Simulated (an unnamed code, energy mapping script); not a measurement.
# From total energies to J, by hand: EuO in the rock-salt structure

A handful of total energies of EuO in the rock-salt structure fix a spin model. One order is withheld as a test.

Calculated with the unnamed code; PBEsol with U = 8.4 eV on Eu f, ortho-atomic projectors; plane waves, U on orthogonalised atomic orbitals unless named otherwise, collinear spin, no spin–orbit coupling.

The experiments to compare with:

For EuO, rock salt (literature value, 300 K), “Epitaxy, stoichiometry, and magnetic properties of Gd-doped EuO films on YSZ (001)” (2009, arxiv:0903.1632) quotes earlier work: lattice constant a (cubic lattice constant) 5.144 Å [Literature value at room temperature, quoted for substrate matching].

For EuO, rock salt (undoped EuO, earlier literature), “Growth of EuO single crystals at reduced temperatures” (2016, arxiv:1611.07465) quotes earlier work: ordering temperature (Curie temperature of pristine EuO) 69 K [literature value quoted for comparison].

Report form: the programs' logs are mostly left out.

## Step 1: The starting structure

It takes space group Fm-3m (No. 225, cubic). The conventional cell has a = 5.085 Å, b = 5.085 Å, c = 5.085 Å, α = 90.00°, β = 90.00°, γ = 90.00°. Nearest to Eu lie 6 O at 2.54 Å. O has 6 Eu at 2.54 Å nearest. rocksalt prototype, lattice guessed from radii. Farther neighbours and most contacts between anions are not listed.

As a file:

```cif
data_structure
_symmetry_space_group_name_H-M 'P 1'
_symmetry_Int_Tables_number 1
_cell_length_a 3.5960
_cell_length_b 3.5960
_cell_length_c 3.5960
_cell_angle_alpha 60.000
_cell_angle_beta 60.000
_cell_angle_gamma 60.000
_cell_volume 32.88
loop_
_atom_site_label
_atom_site_type_symbol
_atom_site_fract_x
_atom_site_fract_y
_atom_site_fract_z
_atom_site_occupancy
Eu1 Eu 0.00000 0.00000 0.00000 1
O2 O 0.50000 0.50000 0.50000 1
```

This cell was built for the study (rocksalt prototype, lattice guessed from radii), not taken from an experiment; the compound need not form in this structure.

The cell was relaxed beforehand in the unnamed code under PBEsol with U = 6 eV on Eu f, ortho-atomic projectors, from parallel moments.

## Step 2: Two of the runs

The parallel order and one order with opposed moments, in one cell and on one mesh:

The input, input.yaml:

```yaml
crystal:
  lattice:
    - [0.0, -2.54273306, -2.54273306]
    - [0.0, 2.54273306, -2.54273306]
    - [5.08546612, 0.0, 0.0]
  atoms:
    - { symbol: Eu, position: [0.5, 0.5, 0.5], spin: 7.0 }
    - { symbol: Eu, position: [0.0, 0.0, 0.0], spin: 7.0 }
    - { symbol: O, position: [0.5, 0.5, 0.0] }
    - { symbol: O, position: [0.0, 0.0, 0.5] }
magnetization:
  spin_polarized: true
kpoints:
  mp_grid: { grid: [11, 11, 8] }
hamiltonian:
  xc: pbesol
  hubbard:
    sites:
      - { species: Eu, l: f, u_eff: 8.4 }
      - { site: 0, l: f, u_eff: 8.4, starting_ns: [{ spin: up, occupation_matrix: eu1_major }, { spin: down, occupation_matrix: eu1_minor }] }
      - { site: 1, l: f, u_eff: 8.4, starting_ns: [{ spin: up, occupation_matrix: eu1_major }, { spin: down, occupation_matrix: eu1_minor }] }
    projectors: ortho-atomic
    occupation_matrices:
      eu1_major:
        matrix:
          - [0.991, 0.0, 0.0, 0.0, 0.0, 0.0, 0.0]
          - [0.0, 0.993, 0.0, 0.0, 0.0, 0.001, 0.0]
          - [0.0, 0.0, 0.993, 0.0, 0.0, 0.0, -0.001]
          - [0.0, 0.0, 0.0, 0.994, 0.0, 0.0, 0.0]
          - [0.0, 0.0, 0.0, 0.0, 0.989, 0.0, 0.0]
          - [0.0, 0.001, 0.0, 0.0, 0.0, 0.992, 0.0]
          - [0.0, 0.0, -0.001, 0.0, 0.0, 0.0, 0.992]
      eu1_minor:
        matrix:
          - [0.004, 0.0, 0.0, 0.0, 0.0, 0.0, 0.0]
          - [0.0, 0.003, 0.0, 0.0, 0.0, -0.001, 0.0]
          - [0.0, 0.0, 0.003, 0.0, 0.0, 0.0, 0.001]
          - [0.0, 0.0, 0.0, 0.001, 0.0, 0.0, 0.0]
          - [0.0, 0.0, 0.0, 0.0, 0.001, 0.0, 0.0]
          - [0.0, -0.001, 0.0, 0.0, 0.0, 0.003, 0.0]
          - [0.0, 0.0, 0.001, 0.0, 0.0, 0.0, 0.003]
scf:
  occupations: { method: fermi_dirac, width: 0.05 }
output:
  eigenvalues: true
```

Started as:

```sh
$ dft run input.yaml --threads 4 --pin off --max-ram 8192MiB --backend cpu --events-out ev --progress --plain --runs-dir out
```

The job ended after 20 s (4 threads of Arm Neoverse V2, shared host; peak memory 0.94 GiB; 72 s of CPU time).

Changes to input.yaml since step 2:

```diff
@@ -7,3 +7,3 @@
     - { symbol: Eu, position: [0.5, 0.5, 0.5], spin: 7.0 }
-    - { symbol: Eu, position: [0.0, 0.0, 0.0], spin: 7.0 }
+    - { symbol: Eu, position: [0.0, 0.0, 0.0], spin: -7.0 }
     - { symbol: O, position: [0.5, 0.5, 0.0] }
@@ -20,3 +20,3 @@
       - { site: 0, l: f, u_eff: 8.4, starting_ns: [{ spin: up, occupation_matrix: eu1_major }, { spin: down, occupation_matrix: eu1_minor }] }
-      - { site: 1, l: f, u_eff: 8.4, starting_ns: [{ spin: up, occupation_matrix: eu1_major }, { spin: down, occupation_matrix: eu1_minor }] }
+      - { site: 1, l: f, u_eff: 8.4, starting_ns: [{ spin: up, occupation_matrix: eu1_minor }, { spin: down, occupation_matrix: eu1_major }] }
     projectors: ortho-atomic
```

It took 19 s on 4 threads; peak memory 0.98 GiB.

At zero occupation width the energies are -18455.72402 and -18455.68487 eV for 2 Eu atoms, so ΔE = 1000 × (-18455.68487 − (-18455.72402)) / 2 = 19.58 meV a magnetic atom.

## Step 3: The orders used, and who is opposed

Each order is measured in this way from the parallel run of its own cell. n counts, for a mean magnetic atom, the neighbours of each shell whose moment is opposed.

| order | ΔE (meV) | n at 3.60 Å (of 12) | n at 5.08 Å (of 6) |
| --- | --- | --- | --- |
| compensated +− in cell A | 19.58 | 8 | 0 |
| compensated +− in cell B | 17.92 | 6 | 6 |
| uncompensated ++− in cell C | ? | 5.33 | 1.33 |

Wanted: the couplings, and ΔE of the order “uncompensated ++− in cell C”.

## Step 4: The equations

With E = −Σ J e·e over ordered pairs of unit vectors, an atom's energy is −Σ J (z − 2n), since each opposed neighbour turns +1 into −1. Against the parallel order, ΔE = 2 Σ n J:

- 16 J₁ = 19.58
- 12 J₁ + 12 J₂ = 17.92

Cramer's rule: the determinant of the left side is D = 192; with the column of each J replaced by the energies it is D₁ = 235.0 and D₂ = 51.76. So J₁ = 1.22 meV and J₂ = 0.270 meV.

## Step 5: The order left out

ΔE = 10.66 × (1.22) + 2.66 × (0.270) = 13.76 meV.

## Step 6: Mean-field temperature

In the lowest order (parallel) a spin feels the field h = 2 J₀ m with J₀ = Σ J (z − 2n) = (1.22) × (12) + (0.270) × (6) = 16.30 meV. For classical unit spins m ≈ h/3k_BT near the transition, so k_BT = 2 J₀/3 and T = 2 × 16.30 / (3 × 0.08617) = 126 K.

## Step 7: What came out

* J₁, Eu–Eu at 3.60 Å: 1.22 meV
* J₂, Eu–Eu at 5.08 Å: 0.270 meV
* ΔE predicted for the withheld order: 13.8 meV
* ΔE of the withheld run: 13.8 meV
* mean-field temperature by hand: 126 K

What this shows: The hand solution predicts 13.76 meV and the withheld run gave 13.79 meV, a miss of 0.03 meV on a scale of 19.6 meV, so these shells carry the energies well. A least-squares fit to all 4 orders gives 1.20, 0.277 and 0.0110 meV, with a third shell at 6.23 Å that the hand model leaves out. The least-squares couplings give 126 K in mean field and 97.2 K by Monte Carlo, which keeps the fluctuations. Classical unit spins leave out the factor (S+1)/S, and mean field runs high for given couplings; the two errors pull opposite ways. This set was picked because its moments stay put and its equations are well conditioned; many sets are less well behaved. Shells left out of the hand model add to these values wherever the orders used reverse them, so each J is partly a sum. The orders cannot split some shells at all: the value at 3.60 Å holds J(3.60) − 2 J(7.19) and the value at 6.23 Å holds J(6.23) + J(7.19). A fit with one more shell, at 8.04 Å, gives 1.2, 0.27, 0.011 and 0.0098 meV and 126 K in mean field. The cell was built from a prototype and relaxed; a distortion that needs a larger cell, or another structure that the compound may prefer, is not captured.

Calculation against experiment:

| quantity | measured | PBEsol+U | mean field, by hand | Monte Carlo, fitted couplings |
| --- | --- | --- | --- | --- |
| lattice constant a (Å) | 5.144 | 5.085 (-1.1 %) | - | - |
| ordering temperature (classical spins) (K) | 69 | - | 126 (+82.8 %) | 97 (+40.9 %) |

Measured values from arxiv:0903.1632 (2009) and arxiv:1611.07465 (2016).

**Verdict.** The lattice constant a is off by -1.1 %. For the ordering temperature, of the levels listed nearest comes Monte Carlo, fitted couplings (+40.9 %, a clear miss) and farthest mean field, by hand (+82.8 %, a clear miss). The grades are ours: good and fair within 0.7 and 1.5 % for the lattice constant a. Zero-point motion and thermal expansion (measured at up to 300 K) are not in the computed lattice constants.

[Logs and program files are shortened in this print: banners, set-up blocks, solver, clock and traceback lines can be left out without a mark of their own.]

[Logs are printed without paths, hosts, clocks, repeated set-up lines and the standing remarks that a program may print on its own settings, such as how far it seeks lower states.]

[Hosts, paths, dates, database ids (printed as entryN), source tags and the programs' standing remarks are cut or masked in the printed files.]

[Where a cell is said to come from a database of computed structures, the database is the Materials Project.]
